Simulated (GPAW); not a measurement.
An input for GPAW 26.7.0 (Si3NiP4 (I-42m)):

```python
import json
import numpy as np
from gpaw.mpi import world
from ase import Atoms
from gpaw import GPAW, PW, FermiDirac

atoms = Atoms(['Si', 'Si', 'Si', 'Ni', 'P', 'P', 'P', 'P'],
    cell=[[-2.5799000000, 2.5799000000, 5.1750000000],
      [2.5799000000, -2.5799000000, 5.1750000000],
      [2.5799000000, 2.5799000000, -5.1750000000]],
    scaled_positions=[[0.5000000000, 0.5000000000, 0.0000000000],
      [0.2500000000, 0.7500000000, 0.5000000000],
      [0.7500000000, 0.2500000000, 0.5000000000],
      [0.0000000000, 0.0000000000, 0.0000000000],
      [0.6386000000, 0.1242000000, 0.0000000000],
      [0.8758000000, 0.8758000000, 0.5144000000],
      [0.1242000000, 0.6386000000, 0.0000000000],
      [0.3614000000, 0.3614000000, 0.4856000000]],
    pbc=(True, True, True))
calc = GPAW(mode=PW(600),
    xc='LDA',
    kpts={'size': (6, 6, 6), 'gamma': True},
    occupations=FermiDirac(0.001),
    nbands=-10,
    convergence={'density': 1e-6, 'bands': -3},
    maxiter=100,
    txt='gs.txt')
atoms.calc = calc
res = {'energy': atoms.get_potential_energy()}
kpts = calc.get_ibz_k_points()
res['kpts'] = kpts
res['eigenvalues'] = [calc.get_eigenvalues(kpt=k) for k in range(len(kpts))]
res['n_electrons'] = calc.get_number_of_electrons()
calc.write('gs.gpw')

if world.rank == 0:
    with open('result.json', 'w') as f:
        json.dump(res, f, default=lambda x: x.tolist())
```

```sh
mpirun -n 4 gpaw python run.py
```

Q: Estimate wall time and host memory on 4 MPI ranks of Arm Neoverse V1, shared host.

It took 51 s; on shared hardware allow 25 s to 1.7 min. Peak host memory was 1.0 GiB.

[Paths, hosts, dates, memory and timing lines, banners, echoed tables and standing remarks are left out of the program output.]

[Logs are printed without paths, hosts, clocks, repeated set-up lines and the standing remarks that a program may print on its own settings, such as how far it seeks lower states.]

[Runs of the session that timed out or met a known fault of the program may be left out.]

[Hosts, paths, dates, database ids (printed as entryN), source tags and the programs' standing remarks are cut or masked in the printed files.]
